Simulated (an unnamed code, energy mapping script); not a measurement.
## MnSe: energy mapping under PBE+U (4 eV)

How strongly do the moments of MnSe couple under PBE+U (4 eV)? The plan is to run several orders and fit a Heisenberg model.

Main program and level: unnamed code; PBE with U = 4 eV on Mn d, ortho-atomic projectors; plane waves, U on orthogonalised atomic orbitals unless named otherwise, collinear spin, no spin–orbit coupling.

**What experiment says.**

“Structural and Magnetic Phase Transitions in MnTe-MnSe solid solutions” (2014, arxiv:1410.6562) quotes from earlier work for MnSe, NaCl-type cubic (powder): ordering temperature (Neel temperature of cubic phase) about 130 K [literature value; sample partly (30%) converted to NiAs phase below about 270 K, stacking …].

This is a report of a sequence of runs, with most program output left out.

The database entry behind the starting cell differs from later determinations by our own check (about 0.4 % short), so it need not match the best structure at ambient conditions.

**1. Starting point**

The structure is cubic, space group Fm-3m (No. 225). Conventional cell: a = 5.440 Å, b = 5.440 Å, c = 5.440 Å, α = 90.00°, β = 90.00°, γ = 90.00°. Nearest to Mn lie 6 Se at 2.72 Å. Nearest to Se lie 6 Mn at 2.72 Å. Farther neighbours and most contacts between anions are not listed.

The U corrects the self-interaction that lets semilocal functionals spread d and f electrons too far. Its value here is typed, not computed.

**2. Which atoms carry moments**

One run in the crystal's own cell, under PBE with U = 3.6 eV on Mn d, ortho-atomic projectors, shows which elements keep a moment. Transition or f elements with 0.3 μB or more enter the spin model; moments induced on other atoms do not.

File input.yaml:

```yaml
crystal:
  lattice:
    - [0.0, 2.72, 2.72]
    - [2.72, 0.0, 2.72]
    - [2.72, 2.72, 0.0]
  atoms:
    - { symbol: Mn, position: [0.0, 0.0, 0.0], spin: 4.5 }
    - { symbol: Se, position: [0.5, 0.5, 0.5] }
magnetization:
  spin_polarized: true
kpoints:
  mp_grid: { grid: [8, 8, 8] }
hamiltonian:
  xc: pbe
  hubbard:
    sites: [{ species: Mn, l: d, u_eff: 3.6 }]
    projectors: ortho-atomic
scf:
  occupations: { method: fermi_dirac, width: 0.05 }
output:
  eigenvalues: true
```

The run is started by

```bash
> dft run input.yaml --threads 4 --pin off --max-ram 8192MiB --backend cpu --events-out ev --progress --plain --runs-dir out
```

It took 1.4 s on 4 threads of Arm Neoverse V1, shared host; peak memory 0.34 GiB.

Spin moment in the sphere by atom:

| atom | spin moment in the sphere (μB) |
| --- | --- |
| Mn1 | 4.55 |
| Se2 | 0.09 |

The run ends ferromagnetic; Mn carries the moments.

**3. A run to fix the orbital filling**

A corrected shell can settle in several orbital fillings. One parallel run, with an occupation width a fifth wider than the orders use, therefore is to supply the occupation matrices. All orders start from them.

input.yaml, the sections that differ from step 2:

```yaml
hamiltonian:
  xc: pbe
  hubbard:
    sites: [{ species: Mn, l: d, u_eff: 4.0 }]
    projectors: ortho-atomic
scf:
  occupations: { method: fermi_dirac, width: 0.06 }
# crystal, magnetization, kpoints, output: as in step 2
```

It took 1.3 s on 4 threads; peak memory 0.33 GiB; 4 s of CPU time.

Read from the output:

```
final state                       : ferromagnetic
electrons in the corrected shells : 5.270 e
largest moment                    : 4.565 μB
```

**4. Order 1: parallel, cell A of 4 atoms**

The parallel order is the zero of energy for this cell and mesh.

File input.yaml:

```yaml
crystal:
  lattice:
    - [0.0, -2.72, -2.72]
    - [-2.72, 0.0, -2.72]
    - [2.72, 2.72, -5.44]
  atoms:
    - { symbol: Mn, position: [0.5, 0.5, 0.5], spin: 4.5 }
    - { symbol: Mn, position: [0.0, 0.0, 0.0], spin: 4.5 }
    - { symbol: Se, position: [0.75, 0.75, 0.75] }
    - { symbol: Se, position: [0.25, 0.25, 0.25] }
magnetization:
  spin_polarized: true
kpoints:
  mp_grid: { grid: [8, 8, 8] }
hamiltonian:
  xc: pbe
  hubbard:
    sites:
      - { species: Mn, l: d, u_eff: 4.0 }
      - { site: 0, l: d, u_eff: 4.0, starting_ns: [{ spin: up, occupation_matrix: mn1_major }, { spin: down, occupation_matrix: mn1_minor }] }
      - { site: 1, l: d, u_eff: 4.0, starting_ns: [{ spin: up, occupation_matrix: mn1_major }, { spin: down, occupation_matrix: mn1_minor }] }
    projectors: ortho-atomic
    occupation_matrices:
      mn1_major:
        matrix:
          - [0.993, 0.0, 0.0, 0.0, 0.0]
          - [0.0, 0.998, 0.0, 0.0, 0.0]
          - [0.0, 0.0, 0.998, 0.0, 0.0]
          - [0.0, 0.0, 0.0, 0.993, 0.0]
          - [0.0, 0.0, 0.0, 0.0, 0.998]
      mn1_minor:
        matrix:
          - [0.109, 0.0, 0.0, 0.0, 0.0]
          - [0.0, 0.023, 0.0, 0.0, 0.0]
          - [0.0, 0.0, 0.023, 0.0, 0.0]
          - [0.0, 0.0, 0.0, 0.109, 0.0]
          - [0.0, 0.0, 0.0, 0.0, 0.023]
scf:
  occupations: { method: fermi_dirac, width: 0.05 }
output:
  eigenvalues: true
  write_density: true
  write_potential: true
  elf: true
  volumetric_format: npy
```

The job ended after 9.6 s (4 threads; peak memory 0.66 GiB).

Spin moment in the sphere by atom:

| atom | spin moment in the sphere (μB) |
| --- | --- |
| Mn1 | 4.56 |
| Mn2 | 4.56 |
| Se3 | 0.08 |
| Se4 | 0.08 |

The run ends ferromagnetic.

Spin density in the ac plane at fractional y = 0.000, with atoms of Mn within 0.2 Å of it.

Values in e/Å³, 24 rows by 14 columns, each cell a mean:
```
6.2 4.5 1.5 0.4 0.1 0.0 0.0 0.0 0.0 0.0 0.1 0.3 1.3 3.6
2.4 2.1 0.9 0.3 0.1 0.0 0.0 0.0 0.0 0.0 0.0 0.1 0.5 1.2
0.5 0.6 0.4 0.2 0.1 0.0 0.0 0.0 0.0 0.0 0.0 0.1 0.1 0.3
0.1 0.2 0.1 0.1 0.0 0.0 0.0 0.0 0.0 0.0 0.0 0.0 0.0 0.1
0.0 0.1 0.1 0.0 0.0 0.0 0.0 0.0 0.0 0.0 0.0 0.0 0.0 0.0
0.0 0.0 0.0 0.0 0.0 0.0 0.0 0.0 0.0 0.0 0.0 0.0 0.0 0.0
0.0 0.0 0.0 0.0 0.0 0.0 0.0 0.0 0.0 0.0 0.0 0.0 0.0 0.0
0.0 0.0 0.0 0.0 0.0 0.0 0.0 0.0 0.0 0.0 0.0 0.0 0.0 0.0
0.0 0.0 0.0 0.0 0.0 0.0 0.0 0.0 0.0 0.0 0.0 0.0 0.0 0.0
0.0 0.0 0.0 0.0 0.0 0.0 0.0 0.0 0.0 0.0 0.0 0.0 0.0 0.0
0.0 0.0 0.0 0.0 0.0 0.0 0.0 0.0 0.0 0.0 0.0 0.0 0.0 0.0
0.0 0.0 0.0 0.0 0.0 0.0 0.0 0.0 0.0 0.0 0.0 0.0 0.0 0.0
0.0 0.0 0.0 0.0 0.0 0.0 0.0 0.0 0.0 0.0 0.0 0.0 0.0 0.0
0.0 0.0 0.0 0.0 0.0 0.0 0.0 0.0 0.0 0.0 0.0 0.0 0.0 0.0
0.0 0.0 0.0 0.0 0.0 0.0 0.0 0.0 0.0 0.0 0.0 0.0 0.0 0.0
0.0 0.0 0.0 0.0 0.0 0.0 0.0 0.0 0.0 0.0 0.0 0.0 0.0 0.0
0.0 0.0 0.0 0.0 0.0 0.0 0.0 0.0 0.0 0.0 0.0 0.0 0.0 0.0
0.0 0.0 0.0 0.0 0.0 0.0 0.0 0.0 0.0 0.0 0.0 0.0 0.0 0.0
0.0 0.0 0.0 0.0 0.0 0.0 0.0 0.0 0.0 0.0 0.0 0.0 0.0 0.0
0.1 0.1 0.0 0.0 0.0 0.0 0.0 0.0 0.0 0.0 0.0 0.1 0.1 0.1
0.3 0.2 0.1 0.0 0.0 0.0 0.0 0.0 0.0 0.0 0.1 0.2 0.3 0.4
1.3 0.7 0.2 0.1 0.0 0.0 0.0 0.0 0.0 0.0 0.1 0.4 0.9 1.5
4.7 2.4 0.7 0.2 0.1 0.0 0.0 0.0 0.0 0.1 0.2 0.6 2.1 4.5
8.2 4.8 1.3 0.3 0.1 0.0 0.0 0.0 0.0 0.0 0.1 0.6 2.4 6.2
```
Columns run along a (3.8 Å), rows up along c (6.7 Å). Atoms in or near the plane, at fractional coordinates: Mn at (0.00, 0.00).

ELF in the ac plane at fractional y = 0.000, with atoms of Mn within 0.2 Å of it. It is the smooth field of the valence electrons, not physical close to the nuclei.

Ten even steps from '_' (0.05) to '@' (0.88), each cell a mean:
```
@@%%**::__..........__::++%%
####++::..::--====--....--++
----::....--**####**==::..::
....__..::++##%%%%%%##++::..
..____..--**%%%%%%%%%%##++::
..____..==##%%%%%%%%%%%%##==
::____..--**%%%%%%%%%%%%##++
::______::++##%%%%@@%%%%##**
::________--++##%%%%%%%%##++
..________..--++**######**==
..__________..::--++++++--::
____........____..::::::....
..::--====--::..____________
::==****##**++--..__________
--++##%%%%%%##**==..________
--**%%%%%%%%%%##**--..____..
--**%%%%%%@@%%%%##++::______
::++##%%%%%%%%%%%%**--..____
..==##%%%%%%%%%%%%**--..____
....==**%%%%%%%%##++::..____
::....==**######**--....::::
++--....--==++==--::..::++**
%%##--......::::......--##%%
@@%%++::____________..--##@@
```
Columns run along a (3.8 Å), rows up along c (6.7 Å). Atoms in or near the plane, at fractional coordinates: Mn at (0.00, 0.00).

**5. Order 2: compensated +−, cell A of 4 atoms**

This order reverses 6 of the 12 neighbours at 3.85 Å, 6 of the 6 neighbours at 5.44 Å and 12 of the 24 neighbours at 6.66 Å, counted for an average magnetic atom.

input.yaml, as its differences from that of step 4:

```diff
@@ -7,3 +7,3 @@
     - { symbol: Mn, position: [0.5, 0.5, 0.5], spin: 4.5 }
-    - { symbol: Mn, position: [0.0, 0.0, 0.0], spin: 4.5 }
+    - { symbol: Mn, position: [0.0, 0.0, 0.0], spin: -4.5 }
     - { symbol: Se, position: [0.75, 0.75, 0.75] }
@@ -20,3 +20,3 @@
       - { site: 0, l: d, u_eff: 4.0, starting_ns: [{ spin: up, occupation_matrix: mn1_major }, { spin: down, occupation_matrix: mn1_minor }] }
-      - { site: 1, l: d, u_eff: 4.0, starting_ns: [{ spin: up, occupation_matrix: mn1_major }, { spin: down, occupation_matrix: mn1_minor }] }
+      - { site: 1, l: d, u_eff: 4.0, starting_ns: [{ spin: up, occupation_matrix: mn1_minor }, { spin: down, occupation_matrix: mn1_major }] }
     projectors: ortho-atomic
```

It took 9.2 s on 4 threads; peak memory 0.68 GiB; 36 s of CPU time.

Spin moment in the sphere by atom:

| atom | spin moment in the sphere (μB) |
| --- | --- |
| Mn1 | 4.47 |
| Mn2 | -4.47 |
| Se3 | 0.00 |
| Se4 | 0.00 |

The run ends antiferromagnetic, 45.25 meV a magnetic atom below the parallel order of its cell.

Spin density in the ac plane at fractional y = 0.000, with atoms of Mn within 0.2 Å of it.

Values in e/Å³, 24 rows by 14 columns, each cell a mean:
```
-6.1 -4.4 -1.5 -0.4 -0.1  0.0  0.0  0.0  0.0  0.0 -0.1 -0.3 -1.2 -3.6
-2.4 -2.1 -0.9 -0.3 -0.1  0.0  0.0  0.0  0.0  0.0  0.0 -0.1 -0.5 -1.2
-0.5 -0.6 -0.4 -0.2 -0.1  0.0  0.0  0.0  0.0  0.0  0.0  0.0 -0.1 -0.3
-0.1 -0.2 -0.1 -0.1  0.0  0.0  0.0  0.0  0.0  0.0  0.0  0.0  0.0 -0.1
 0.0 -0.1  0.0  0.0  0.0  0.0  0.0  0.0  0.0  0.0  0.0  0.0  0.0  0.0
 0.0  0.0  0.0  0.0  0.0  0.0  0.0  0.0  0.0  0.0  0.0  0.0  0.0  0.0
 0.0  0.0  0.0  0.0  0.0  0.0  0.0  0.0  0.0  0.0  0.0  0.0  0.0  0.0
 0.0  0.0  0.0  0.0  0.0  0.0  0.0  0.0  0.0  0.0  0.0  0.0  0.0  0.0
 0.0  0.0  0.0  0.0  0.0  0.0  0.0  0.0  0.0  0.0  0.0  0.0  0.0  0.0
 0.0  0.0  0.0  0.0  0.0  0.0  0.0  0.0  0.0  0.0  0.0  0.0  0.0  0.0
 0.0  0.0  0.0  0.0  0.0  0.0  0.0  0.0  0.0  0.0  0.0  0.0  0.0  0.0
 0.0  0.0  0.0  0.0  0.0  0.0  0.0  0.0  0.0  0.0  0.0  0.0  0.0  0.0
 0.0  0.0  0.0  0.0  0.0  0.0  0.0  0.0  0.0  0.0  0.0  0.0  0.0  0.0
 0.0  0.0  0.0  0.0  0.0  0.0  0.0  0.0  0.0  0.0  0.0  0.0  0.0  0.0
 0.0  0.0  0.0  0.0  0.0  0.0  0.0  0.0  0.0  0.0  0.0  0.0  0.0  0.0
 0.0  0.0  0.0  0.0  0.0  0.0  0.0  0.0  0.0  0.0  0.0  0.0  0.0  0.0
 0.0  0.0  0.0  0.0  0.0  0.0  0.0  0.0  0.0  0.0  0.0  0.0  0.0  0.0
 0.0  0.0  0.0  0.0  0.0  0.0  0.0  0.0  0.0  0.0  0.0  0.0  0.0  0.0
 0.0  0.0  0.0  0.0  0.0  0.0  0.0  0.0  0.0  0.0  0.0  0.0  0.0  0.0
-0.1  0.0  0.0  0.0  0.0  0.0  0.0  0.0  0.0  0.0  0.0 -0.1 -0.1 -0.1
-0.3 -0.2 -0.1  0.0  0.0  0.0  0.0  0.0  0.0  0.0 -0.1 -0.2 -0.3 -0.4
-1.3 -0.6 -0.2 -0.1  0.0  0.0  0.0  0.0  0.0  0.0 -0.1 -0.3 -0.9 -1.5
-4.7 -2.3 -0.6 -0.2  0.0  0.0  0.0  0.0  0.0  0.0 -0.2 -0.6 -2.1 -4.4
-8.1 -4.7 -1.3 -0.3 -0.1  0.0  0.0  0.0  0.0  0.0 -0.1 -0.6 -2.4 -6.2
```
Columns run along a (3.8 Å), rows up along c (6.7 Å). Atoms in or near the plane, at fractional coordinates: Mn at (0.00, 0.00).

ELF in the ac plane at fractional y = 0.000, with atoms of Mn within 0.2 Å of it. It is the smooth field of the valence electrons, not physical close to the nuclei.

Ten even steps from '_' (0.05) to '@' (0.88), each cell a mean:
```
@@%%**::__..........__::++%%
####++::..::--====--....--++
----::....--**####**==::..::
__..__..::++##%%%%%%##++::..
..____..--**%%%%%%%%%%##++::
..____..==##%%%%%%%%%%%%##==
::____..--**%%%%%%%%%%%%##++
::______::++##%%%%@@%%%%##**
::________--++##%%%%%%%%##++
..________..--++**######**==
..__________..::--++++++--::
____........____..::::::....
..::--====--::..____________
::==****##**++--..__________
--++##%%%%%%##**==..________
--**%%%%%%%%%%##**--..____..
--**%%%%%%@@%%%%##++::______
::++##%%%%%%%%%%%%**--..____
..==##%%%%%%%%%%%%**--..____
__..==**%%%%%%%%##++::..____
::....==**######**--....::::
++--....--==++==--::..::++**
%%##--......::::......--##%%
@@%%++::____________..--##@@
```
Columns run along a (3.8 Å), rows up along c (6.7 Å). Atoms in or near the plane, at fractional coordinates: Mn at (0.00, 0.00).

**6. Run 3 (parallel; cell B, 4 atoms)**

A new cell needs its own zero of energy.

This run holds the same structure in another cell (c 6.663 → 5.440 Å, α 73.2 → 90.0°, β 73.2 → 90.0°, γ 60.0 → 90.0°).

File input.yaml:

```yaml
crystal:
  lattice:
    - [0.0, -2.72, -2.72]
    - [0.0, 2.72, -2.72]
    - [5.44, 0.0, 0.0]
  atoms:
    - { symbol: Mn, position: [0.5, 0.5, 0.5], spin: 4.5 }
    - { symbol: Mn, position: [0.0, 0.0, 0.0], spin: 4.5 }
    - { symbol: Se, position: [0.5, 0.5, 0.0] }
    - { symbol: Se, position: [0.0, 0.0, 0.5] }
magnetization:
  spin_polarized: true
kpoints:
  mp_grid: { grid: [7, 7, 5] }
hamiltonian:
  xc: pbe
  hubbard:
    sites:
      - { species: Mn, l: d, u_eff: 4.0 }
      - { site: 0, l: d, u_eff: 4.0, starting_ns: [{ spin: up, occupation_matrix: mn1_major }, { spin: down, occupation_matrix: mn1_minor }] }
      - { site: 1, l: d, u_eff: 4.0, starting_ns: [{ spin: up, occupation_matrix: mn1_major }, { spin: down, occupation_matrix: mn1_minor }] }
    projectors: ortho-atomic
    occupation_matrices:
      mn1_major:
        matrix:
          - [0.993, 0.0, 0.0, 0.0, 0.0]
          - [0.0, 0.998, 0.0, 0.0, 0.0]
          - [0.0, 0.0, 0.998, 0.0, 0.0]
          - [0.0, 0.0, 0.0, 0.993, 0.0]
          - [0.0, 0.0, 0.0, 0.0, 0.998]
      mn1_minor:
        matrix:
          - [0.109, 0.0, 0.0, 0.0, 0.0]
          - [0.0, 0.023, 0.0, 0.0, 0.0]
          - [0.0, 0.0, 0.023, 0.0, 0.0]
          - [0.0, 0.0, 0.0, 0.109, 0.0]
          - [0.0, 0.0, 0.0, 0.0, 0.023]
scf:
  occupations: { method: fermi_dirac, width: 0.05 }
output:
  eigenvalues: true
```

Run time: 4.4 s. Hardware: 4 threads; peak memory 0.5 GiB.

The run ends ferromagnetic. For each magnetic atom its energy differs from the parallel run of the first cell by 0.42 meV, an error that one common reference would have brought in.

**7. Order 4: compensated +−, cell B of 4 atoms**

This order reverses 8 of the 12 neighbours at 3.85 Å, 0 of the 6 neighbours at 5.44 Å and 16 of the 24 neighbours at 6.66 Å, counted for an average magnetic atom.

input.yaml, as its differences from that of step 6:

```diff
@@ -7,3 +7,3 @@
     - { symbol: Mn, position: [0.5, 0.5, 0.5], spin: 4.5 }
-    - { symbol: Mn, position: [0.0, 0.0, 0.0], spin: 4.5 }
+    - { symbol: Mn, position: [0.0, 0.0, 0.0], spin: -4.5 }
     - { symbol: Se, position: [0.5, 0.5, 0.0] }
@@ -20,3 +20,3 @@
       - { site: 0, l: d, u_eff: 4.0, starting_ns: [{ spin: up, occupation_matrix: mn1_major }, { spin: down, occupation_matrix: mn1_minor }] }
-      - { site: 1, l: d, u_eff: 4.0, starting_ns: [{ spin: up, occupation_matrix: mn1_major }, { spin: down, occupation_matrix: mn1_minor }] }
+      - { site: 1, l: d, u_eff: 4.0, starting_ns: [{ spin: up, occupation_matrix: mn1_minor }, { spin: down, occupation_matrix: mn1_major }] }
     projectors: ortho-atomic
```

Wall time 4.2 s (4 threads); peak memory 0.52 GiB; 16 s of CPU time.

The run ends antiferromagnetic, 13.50 meV a magnetic atom below the parallel order of its cell.

**8. Run 5 (parallel; cell C, 6 atoms)**

File input.yaml:

```yaml
crystal:
  lattice:
    - [0.0, 2.72, 2.72]
    - [0.0, 2.72, -2.72]
    - [-8.16, -2.72, 0.0]
  atoms:
    - { symbol: Mn, position: [0.0, 0.0, 0.0], spin: 4.5 }
    - { symbol: Mn, position: [0.333333333, 0.333333333, 0.666666667], spin: 4.5 }
    - { symbol: Mn, position: [0.666666667, 0.666666667, 0.333333333], spin: 4.5 }
    - { symbol: Se, position: [0.833333333, 0.833333333, 0.666666667] }
    - { symbol: Se, position: [0.166666667, 0.166666667, 0.333333333] }
    - { symbol: Se, position: [0.5, 0.5, 0.0] }
magnetization:
  spin_polarized: true
kpoints:
  mp_grid: { grid: [7, 7, 7] }
hamiltonian:
  xc: pbe
  hubbard:
    sites:
      - { species: Mn, l: d, u_eff: 4.0 }
      - { site: 0, l: d, u_eff: 4.0, starting_ns: [{ spin: up, occupation_matrix: mn1_major }, { spin: down, occupation_matrix: mn1_minor }] }
      - { site: 1, l: d, u_eff: 4.0, starting_ns: [{ spin: up, occupation_matrix: mn1_major }, { spin: down, occupation_matrix: mn1_minor }] }
      - { site: 2, l: d, u_eff: 4.0, starting_ns: [{ spin: up, occupation_matrix: mn1_major }, { spin: down, occupation_matrix: mn1_minor }] }
    projectors: ortho-atomic
    occupation_matrices:
      mn1_major:
        matrix:
          - [0.993, 0.0, 0.0, 0.0, 0.0]
          - [0.0, 0.998, 0.0, 0.0, 0.0]
          - [0.0, 0.0, 0.998, 0.0, 0.0]
          - [0.0, 0.0, 0.0, 0.993, 0.0]
          - [0.0, 0.0, 0.0, 0.0, 0.998]
      mn1_minor:
        matrix:
          - [0.109, 0.0, 0.0, 0.0, 0.0]
          - [0.0, 0.023, 0.0, 0.0, 0.0]
          - [0.0, 0.0, 0.023, 0.0, 0.0]
          - [0.0, 0.0, 0.0, 0.109, 0.0]
          - [0.0, 0.0, 0.0, 0.0, 0.023]
scf:
  occupations: { method: fermi_dirac, width: 0.05 }
output:
  eigenvalues: true
```

It took 13 s on 4 threads; peak memory 0.83 GiB.

The run ends ferromagnetic. For each magnetic atom its energy differs from the parallel run of the first cell by 0.38 meV, an error that one common reference would have brought in.

**9. Uncompensated ++− start in cell C (6 atoms)**

This order reverses 5.33 of the 12 neighbours at 3.85 Å, 1.33 of the 6 neighbours at 5.44 Å and 16 of the 24 neighbours at 6.66 Å, counted for an average magnetic atom.

input.yaml, as its differences from that of step 8:

```diff
@@ -8,3 +8,3 @@
     - { symbol: Mn, position: [0.333333333, 0.333333333, 0.666666667], spin: 4.5 }
-    - { symbol: Mn, position: [0.666666667, 0.666666667, 0.333333333], spin: 4.5 }
+    - { symbol: Mn, position: [0.666666667, 0.666666667, 0.333333333], spin: -4.5 }
     - { symbol: Se, position: [0.833333333, 0.833333333, 0.666666667] }
@@ -23,3 +23,3 @@
       - { site: 1, l: d, u_eff: 4.0, starting_ns: [{ spin: up, occupation_matrix: mn1_major }, { spin: down, occupation_matrix: mn1_minor }] }
-      - { site: 2, l: d, u_eff: 4.0, starting_ns: [{ spin: up, occupation_matrix: mn1_major }, { spin: down, occupation_matrix: mn1_minor }] }
+      - { site: 2, l: d, u_eff: 4.0, starting_ns: [{ spin: up, occupation_matrix: mn1_minor }, { spin: down, occupation_matrix: mn1_major }] }
     projectors: ortho-atomic
```

The job ended after 16 s (4 threads; peak memory 0.86 GiB; 63 s of CPU time).

The run ends ferrimagnetic, 22.98 meV a magnetic atom below the parallel order of its cell.

[end of part 1 of 2]

[Logs and program files are shortened in this print: banners, set-up blocks, solver, clock and traceback lines can be left out without a mark of their own.]

[Logs are printed without paths, hosts, clocks, repeated set-up lines and the standing remarks that a program may print on its own settings, such as how far it seeks lower states.]

[Hosts, paths, dates, database ids (printed as entryN), source tags and the programs' standing remarks are cut or masked in the printed files.]

[Where a cell is said to come from a database of computed structures, the database is the Materials Project.]
